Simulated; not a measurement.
# Charge state +2 of V_O in ThSiO4 (I4_1/amd), part 2 of 2

How does the lattice of ThSiO4 (I4_1/amd) respond to V_O at charge +2, and which states lie at the filling edge? The model is a cell of 48 host atoms with 1 O taken out.

Plane-wave PAW DFT, r2SCAN; relaxation and single points of a defect supercell at fixed charge in a uniform background.

So far: The structure; Relaxation, r2SCAN.

## (3) Single point

Level of this step: plane-wave PAW DFT, r2SCAN; single point of a charged defect supercell on the structure relaxed with r2SCAN.

This run also reports how far each state near the gap is spread, and the spin density at the nuclei.

Input file qp2_M2.point/input.yaml:

```yaml
crystal:
  checkpoint: "../qp2_M2.relax.run"
  host: checkpoint
total_charge: 2
basis:
  ecutwfc: 500
  xc_grid: 2
hamiltonian:
  xc: r2scan
kpoints:
  mp_grid: { grid: [1, 1, 1] }
magnetization:
  spin_polarized: true
  initial_magnetization: 2
  spin_locking: { lock_magnetization: hard }
scf:
  occupations: { method: fermi_dirac, width: 0.01 }
  max_iter: 60
output:
  forces: true
  eigenvalues: true
  charged_corrections:
    epsilon: [3.7, 3.7, 3.93]
    static_epsilon: [14.53, 14.53, 12.47]
    defect_position: [0.494476, 0.670693, 0.505524]
  eigenstates: { localisation: true }
  populations: true
  efg: {}
  band_densities: [{ bands: [v1, v1] }, { bands: [c1, c1] }]
  write_density: true
  write_potential: true
  volumetric_format: npy
checkpoint:
  read: "../qp2_M2.relax.run"
  write: "../qp2_M2.point.run"
  compress: false
  write_wavefunctions: false
  write_every: 100000
```

On the command line:

```sh
$ dft run input.yaml --threads 4 --pin off --max-ram 7536MiB --backend cpu --events-out ev --progress --plain --runs-dir out
```

Numbers of over 12 decimals in the logs are rounded to 6 here.

Log:

```text
[...]
crystal.checkpoint: the structure is that of <dir>, a `relax` run, at its step 7: its result, under r2scan at a charge of 2 e; 47 atoms read, 0 with a starting moment; crystal.structure_sha256 for this input is
Th: projections on atomic orbitals take those of the free atom [Xe 4f14 5d10] 5f0 6s2 6p6 6d2 7s2, of charge +0.00 (hamiltonian.pseudopotentials.projection_atoms); [...]
Th: output.efg is read without spin–orbit coupling, which moves field gradients at and beside such atoms by some per cent and up to a factor of two; PAW files take it under magnetization.noncollinear and magnetization.spin_orbit
[...]
Crystal: 47 atoms, lattice volume = 647.190 Å³
Basis set: ecut = 500 eV, 16423 PW (Γ), exchange–correlation on 144×144×150 points (8 copies of the dense FFT grid, shifted against one another)
Bands: 204, of which v1, the nominal top of the filled ones, is band 156 counted from 1 (155 counted from 0)
Symmetry: 1 space group operations
[...]
k-points: 1
[...]
Stability of the state it starts from, as read at its close in the collinear treatment: not read, because the mixer in use, unlike msr1, does not test its closes by its own steps (another_mixer); its run was given moments
Starting moments: Σ|m| = 2 μB on 47 of 47 sites; this step starts from the density that it was given
[...]
SCF iter   6: F=-128799.120068 eV  HF=-128799.120068 eV  |F-HF|=3.65e-9  |Δ(HF+E_count)|=   1.73e-8  Δρ=1.07e-6 (↑9.48e-7 ↓1.07e-6)  dr2=1.23e-8  dr2_τ=1.88e-10  dr2_m=3.48e-10  M=2.000 μB ∫|m|=2.244 μB  ethr=1.77e-11  ⟨swp⟩=7.5  Hψ=2152  notcnv=0
SCF 1 converged in 6 iterations: F = -128799.120068 eV  dr2 = 1.23e-8
[...]
this state was not tested for a lower state beside it, because the mixer in use, unlike msr1, does not test its closes by its own steps (another_mixer; see scf.mixing.algorithm and scf.lower_state_search)
SCF converged after 6 iterations
Magnetization: 2.0000 μB (157.0000 up, 155.0000 down)
Absolute magnetization: 2.2518 μB (∫|ρ↑−ρ↓|, with the PAW one-centre terms)
[...]
Per-site moments (μB) at R_I (Å): [(-0.00247765, 0.979799), (-0.000588854, 0.968568), (-0.00264879, 0.979430), [... 44 left out ...]
Free energy (F): -128799.120068 eV
[...]
Internal energy: -128799.119533 eV  (E = F + TS)
E sigma→0 (E₀):  -128799.119801 eV
Entropy (-TS):   -0.000535 eV (-0.011 meV/atom)
Fermi energy:    7.847102 (↑ 10.564728, ↓ 7.044905) eV
[...]
--- Forces (eV/Å), atoms counted from 1 ---
  atom   1  Th     0.00517628     0.00411076    -0.00543698
  atom   2  Th    -0.00182612    -0.00002156     0.00027323
  [... 1 atom left out ...]
  atom   4  Th    -0.00139759    -0.00020220    -0.00442068
  [... 1 atom left out ...]
  atom   6  Th     0.00595622     0.00400592     0.00187355
  [... 4 atoms left out ...]
  atom  11  Si    -0.01158823    -0.00181187    -0.00434971
  [... 11 atoms left out ...]
  atom  23  O      0.00058284    -0.00366908    -0.00002119
  [... 1 atom left out ...]
  atom  25  O     -0.00028469    -0.00328208     0.00055176
  atom  26  O      0.00091134     0.00208918    -0.00265599
  [... 3 atoms left out ...]
  atom  30  O      0.00208693    -0.00118468     0.00776229
  [... 2 atoms left out ...]
  atom  33  O      0.00563726    -0.00283281     0.00360210
  [... 8 atoms left out ...]
  atom  42  O      0.00207727    -0.00024791    -0.00216968
  [... 3 atoms left out ...]
  atom  46  O      0.00619435     0.00073732     0.00176932
  [... 1 atom left out ...]
  max |Σ_I F_I| component: 3.25e-4 eV/Å
--- PAW observables at the nuclei: V_zz in 10²¹ V/m², potentials from the cell's mean, atoms counted from 1 ---
  [... 6 lines on atoms farther from the defect left out ...]
  atom   4  Th V_zz =   +36.563043   η = 0.2058   by run symmetry: allowed
            electrostatic potential = -20413.350189 V   contact ρ = 31061911.378596 e/Å³   contact ρ_s (e/Å³): all electrons +1.224172, valence +1.197694
  [... 2 lines on atoms farther from the defect left out ...]
  atom   6  Th V_zz =   +64.057088   η = 0.4318   by run symmetry: allowed
[...]
atom  11  Si V_zz =    +3.841228   η = 0.6877   by run symmetry: allowed
[...]
atom  23  O  V_zz =    +4.242860   η = 0.2043   by run symmetry: allowed
[...]
atom  25  O  V_zz =    +4.117132   η = 0.2644   by run symmetry: allowed
[...]
atom  26  O  V_zz =    +4.282855   η = 0.2083   by run symmetry: allowed
[...]
atom  30  O  V_zz =    +5.287595   η = 0.4225   by run symmetry: allowed
[...]
atom  33  O  V_zz =    +4.966308   η = 0.1756   by run symmetry: allowed
[...]
atom  42  O  V_zz =    +4.540353   η = 0.2028   by run symmetry: allowed
[...]
atom  46  O  V_zz =    +4.979456   η = 0.1842   by run symmetry: allowed
[...]
F Makov-Payne    = n/a  (the rows are of the electrons' constant alone; dft place-levels tells what screens the charge)
[...]
--- Band table (eV) ---
[...]
--- Löwdin populations: 47 sites ---
  site symbol       q [e]    m [muB]
     0     Th     10.5569    -0.0129
     1     Th     10.5542    -0.0017
  [... 1 atom left out ...]
     3     Th     10.6139     0.0925
  [... 1 atom left out ...]
     5     Th     10.5798     0.0996
  [... 4 atoms left out ...]
    10     Si      2.5751     0.4783
  [... 11 atoms left out ...]
    22      O      6.6811     0.0368
  [... 1 atom left out ...]
    24      O      6.6790     0.0314
    25      O      6.6828     0.0325
  [... 3 atoms left out ...]
    29      O      6.6670     0.0758
  [... 2 atoms left out ...]
    32      O      6.6692     0.0659
  [... 8 atoms left out ...]
    41      O      6.6755     0.0545
  [... 3 atoms left out ...]
    45      O      6.6702     0.0641
  [... 1 atom left out ...]
  spilling = 0.007288 (of n_electrons = 312.000000)
--- Band densities, each state counted as filled ---
  window                                       electrons  max residual (eV)  cut levels
  bands: [v1, v1]                    1.000000 + 1.000000             9.8e-7           0
  bands: [c1, c1]                    1.000000 + 1.000000             3.6e-5           0
```

Run time: 31 s. Hardware: 4 threads of Arm Neoverse V1, shared host; peak memory 1.5 GiB; 1.9 min of CPU time.

Reading the cycles: dr2 is the Hartree energy of the density residual (eV), the measure of convergence; HF is the Harris–Foulkes estimate of the energy, which meets the free energy F at convergence.

From eigenstates.tsv, first k-point; energies on the run's zero. The participation number counts the atoms that a state is spread over, of 47; bands count from 0.

```csv
spin,band,energy (eV),occupation,participation,largest share on,share
down,149,6.733,1.00,17.3,O39,0.11
down,150,6.793,1.00,10.9,O21,0.12
down,151,6.825,1.00,16.6,O18,0.10
down,152,6.833,1.00,17.6,O38,0.09
down,153,6.937,1.00,11.8,O22,0.11
down,154,6.990,1.00,10.6,O31,0.11
down,155,7.100,0.00,28.8,O27,0.05
down,156,10.623,0.00,5.5,Si11,0.38
down,157,12.705,0.00,5.1,Th6,0.38
down,158,12.763,0.00,4.4,Th6,0.42
down,159,12.855,0.00,13.7,Th6,0.12
up,151,6.692,1.00,14.0,O29,0.11
up,152,6.748,1.00,10.7,O21,0.12
up,153,6.886,1.00,11.6,O45,0.10
up,154,6.920,1.00,30.1,O43,0.05
up,155,6.944,1.00,10.7,O17,0.11
up,156,8.594,1.00,4.3,Si11,0.44
up,157,12.535,0.00,4.5,Th6,0.41
up,158,12.685,0.00,4.8,Th6,0.39
up,159,12.833,0.00,14.6,Th2,0.13
up,160,12.893,0.00,5.1,Th6,0.39
up,161,12.946,0.00,7.3,Th6,0.28
```

Under r2SCAN at the zone centre alone, the highest filled state is spin up, spread over 4 of 47 atoms, and the lowest empty one, 1.49 eV below it, is spin down, spread over 29 of 47 atoms.

Valence electrons by atom (Löwdin), nearest atoms first, with the excess over far atoms of the same element, which can also hold differences between inequivalent host sites (the log counts sites from 0):

```csv
atom,distance from the centre (Å),electrons,excess
Si11,1.73,2.575,0.320
Th6,2.43,10.580,0.028
O30,2.51,6.667,-0.003
Th4,2.57,10.614,0.062
O33,2.77,6.669,-0.001
O46,2.77,6.670,0.000
O42,2.78,6.675,0.005
O25,2.98,6.679,0.009
```

The largest moments in the atoms' spheres: O30 0.07, O33 0.06, O46 0.06, Si11 0.06, O27 0.05, O43 0.05 μB.

Isotropic hyperfine couplings from the contact spin densities (Fermi contact term with core polarisation, no dipolar part), the largest:

| atom | isotope | distance from the centre (Å) | contact spin density (e/Å³) | A (MHz) |
| --- | --- | --- | --- | --- |
| Si11 | 29Si | 1.73 | 3.94 | -259.1 |
| Th6 | 229Th | 2.43 | 3.06 | 32.6 |
| O30 | 17O | 2.51 | 0.505 | -22.7 |
| O33 | 17O | 2.77 | 0.460 | -20.7 |
| O46 | 17O | 2.77 | 0.456 | -20.5 |
| Th8 | 229Th | 4.91 | 1.61 | 17.2 |
| Th4 | 229Th | 2.57 | 1.22 | 13.1 |
| Th2 | 229Th | 4.41 | 0.633 | 6.8 |
| O19 | 17O | 6.32 | 0.115 | -5.2 |
| O28 | 17O | 4.60 | 0.112 | -5.0 |

Spin density in the ac plane at fractional y = 0.671, through the centre, with atoms of Th and Si and O within 0.45 Å of it.

Values in units of 1e-2 e/Å³, 13 rows by 16 columns, each cell a mean:
```
 0.1 -0.1  0.0  0.3  0.2  0.0  0.0  0.0  0.0  0.0  0.1  0.5  0.2  0.0  0.2  0.9
 0.0  0.0  0.0  0.6  2.9  0.5  0.0  0.0  0.0  0.0  0.0  0.1  0.2  0.0  0.0  0.0
 0.0 -0.1 -0.1  0.0  0.4  0.3  0.0  0.0  0.1  0.6  0.2 -0.1 -0.1 -0.1  0.0  0.0
 0.0  0.0  0.0 -0.1  0.0  0.0  0.1  0.1  0.1  0.5  0.6  0.0 -0.1 -0.1  0.1  0.1
 0.2  0.0  0.0  0.0  0.2  0.8  1.4  1.2  0.6  0.2  0.1  0.0  0.0  0.0  0.3  0.9
 0.1  0.0  0.0  0.0  0.2  1.8  4.5  5.3  3.3  1.1  0.2  0.0  0.0  0.0  0.1  0.2
-0.1  0.0  0.0  0.0  0.0  0.9  5.2  9.8  8.3  4.0  1.0  0.1  0.1  0.1  0.0  0.0
-0.1  0.0  0.0  0.0  0.0  0.0  1.5  5.7  7.8  5.5  2.3  0.3  0.0  0.1  0.0  0.0
 0.0  0.0  0.0  0.0  0.0 -0.1  0.0  0.7  1.5  1.4  0.8  0.1  0.3  0.0  0.0  0.0
 0.0  0.0 -0.1  0.0 -0.1  0.1  0.1  0.0  0.0  0.0 -0.1  0.6  0.6  0.0  0.1  0.0
 0.0  0.0  0.0  0.0  0.1  0.6  4.4  0.8  0.0  0.0  0.0  0.0  0.0  0.1  0.1  0.0
 0.0  0.0  0.0  0.0  0.1  0.5  3.0  2.0  0.1  0.0  0.0  0.0  0.0  0.0  0.1  0.1
 0.3  0.0  0.0  0.0  0.0  0.0  0.0  0.0  0.0  0.0  0.0  0.0  0.0  0.1  1.8  2.7
```
Columns run along a (9.5 Å), rows up along c (10.1 Å). Atoms in or near the plane, at fractional coordinates: Th at (0.12, 0.38), Si at (0.13, 0.87), O at (0.30, 0.87), O at (0.96, 0.04), O at (0.38, 0.12).

Valence density in the ac plane at fractional y = 0.671, through the centre, with atoms of Th and Si and O within 0.45 Å of it. It is the smooth field of the valence electrons, not physical close to the nuclei.

Ten steps, logarithmic in the rise over the least value, from '0' (0.0 e/Å³) to '9' (5.2 e/Å³), each cell a mean:
```
764222321123332123432112468
654334554322332224565311135
343345787532334333566531012
233335789752235544466642001
134544568753235665445542100
023554445543224565433443210
012344322332112344433344321
100233221111100122222245543
310011110001100000101135775
421000000001100000000024676
531000000011110000000012456
443210000011221100011211234
566531111111222111112332224
677763211111222222223444324
676676321111112223444444334
577677521100011123566654322
356777532110001123577765322
234566544321000112467776422
222334445654200011356776521
111111246897420001124565431
100000135899741000001345542
310000013688752000000135775
531000001356642100000135898
752100000123432111110014799
```
Columns run along a (9.5 Å), rows up along c (10.1 Å). Atoms in or near the plane, at fractional coordinates: Th at (0.12, 0.38), Si at (0.13, 0.87), O at (0.30, 0.87), O at (0.96, 0.04), O at (0.38, 0.12).

Electrostatic potential energy in the ac plane at fractional y = 0.671, through the centre, with atoms of Th and Si and O within 0.45 Å of it. With pseudopotentials it is smooth inside the atoms' cores, unlike the true potential.

Values in eV, 13 rows by 16 columns, each cell a mean:
```
 -4  -1   8  12  12  10   5   3   7  11  12  11  13  14  13  -2
 -3 -35 -27  -2 -18  -1   9   6   7   9   7  -2   3  12  13  11
  9  -9 -27  -7  -2  -5  10  11  10   5   6  -8 -17   2  12  13
 14  12   8   7  10  10  10  10  12  12  11   7  -4   0  10  14
 14  14  14  14  13  12  10  10  11  13  14  14  12  10   3   7
 10  12  13  14  14  13  12  12  11  12  13  14  14  14   9   3
 -6  -5   6  12  14  13  12  12  12  11  11  13  14  14  11   5
-31 -42 -29   0  12  14  12  11  11   9   5   3   7  11  11   2
-13 -40 -43 -25   5  12  13  12  12   9  -1 -24 -25  -4   9   8
  9  -4 -19 -13   4  10  13  13  14  12   5 -21 -42 -35  -2   9
 12  12  10   8   9 -11 -11  11  14  14  12   5 -12 -20  -4   8
 13  14  14  13  12   1 -23  -2  14  14  14  13  10   7   0   6
  2  13  14  14  12  10   7   8  12  14  14  14  14  13  -9 -27
```
Columns run along a (9.5 Å; values clipped at the 3rd and 97th percentile), rows up along c (10.1 Å). Atoms in or near the plane, at fractional coordinates: Th at (0.12, 0.38), Si at (0.13, 0.87), O at (0.30, 0.87), O at (0.96, 0.04), O at (0.38, 0.12).

From the caveats of place-levels on the r2SCAN run of this state at the zone centre alone, each cut to its opening words:

- charge +2 (2 μB): it parts from the run at its places by a charge that spreads by about 1.9 Å along one vector (1.4 Å or more is wide), by its potential at epsilon [3.7, 3.7, [...]
- charge +2 (2 μB): its only k-point is the zone centre, where a defect's energies can be off by tenths of an eV or more
- charge +2 (2 μB): the far atoms show a dipole or second moment of the defect's charge, for which the correction takes or leaves out 1.762 eV: further moments aren't read, and [...]
- charge +2 (2 μB): its displacements don't fall off away from the defect: farther atoms stand 0.036 Å off the host's places
- charge +2 (2 μB): its moments are held at its close (magnetization.spin_locking), by a field of 0.747 eV a Bohr magneton, and its energy and levels are of the state that this [...]
- charge +2 (2 μB): flagged: stability check not made

## (4) Results

| Quantity | Value |
| --- | --- |
| charge | +2 |
| total moment | 2.00 μB, locked in the input |
| energy over the lowest state of this charge, uncorrected | 2.52 eV |
| energy gained in the first finished relaxation of this state as set up | 3.35 eV, from the randomly displaced start |
| largest displacement from the ideal sites | 0.13 Å |
| atoms nearest to the centre | Si 1.73, Th 2.43, O 2.51, Th 2.57, O 2.77, O 2.77, O 2.78 Å |
| highest filled state at the first k-point | spin up, spread over 4 of 47 atoms |
| lowest empty state at the first k-point | 1.49 eV below it, spin down, spread over 29 of 47 atoms |

In words: At charge +2 the cell relaxes by 3.35 eV from its start (a figure that depends in part on that start) in its first finished relaxation; after the last one (r2SCAN) atoms stand up to 0.13 Å from the ideal sites; at the first k-point the highest filled state is spread over 4 of 47 atoms and the lowest empty one lies 1.49 eV below it. place-levels (r2SCAN) holds charge +2 at 0 μB (lowest) and 2 μB (1.98 eV over the lowest), and puts (+2/+1) at 1.63 eV above the valence top, with a gap of 5.62 eV. Another run of this charge, with another spin or start, lies 2.52 eV lower under r2SCAN at the zone centre alone, so this is not the ground state. The energy fell by 3.351 eV from the randomly displaced start; against the sites as typed, Th4 ends farthest off, by 0.13 Å, once the mean shift is taken out. Under r2SCAN the spin or a carrier reads as spread out; as far as it is, those hyperfine couplings shrink as the cell grows and aren't those of a centre alone. Keep in mind: sampling at the zone centre alone can move energies of charged and open-shell states by tenths of an eV or more in cells of this size; r2SCAN makes the gap too small and tends to spread out bound carriers; spin–orbit coupling, which can matter with heavy atoms, is left out.

[Logs are printed without paths, hosts, clocks, repeated set-up lines and the standing remarks that a program may print on its own settings, such as how far it seeks lower states.]

[Hosts, paths, dates, database ids (printed as entryN), source tags and the programs' standing remarks are cut or masked in the printed files.]

[A defect's name tells the site on which it was built; relaxed atoms can leave that site.]

[For some hosts the program warned that the k-mesh of the response run may be too coarse for force constants and the static dielectric constant; such warnings are not shown here.]
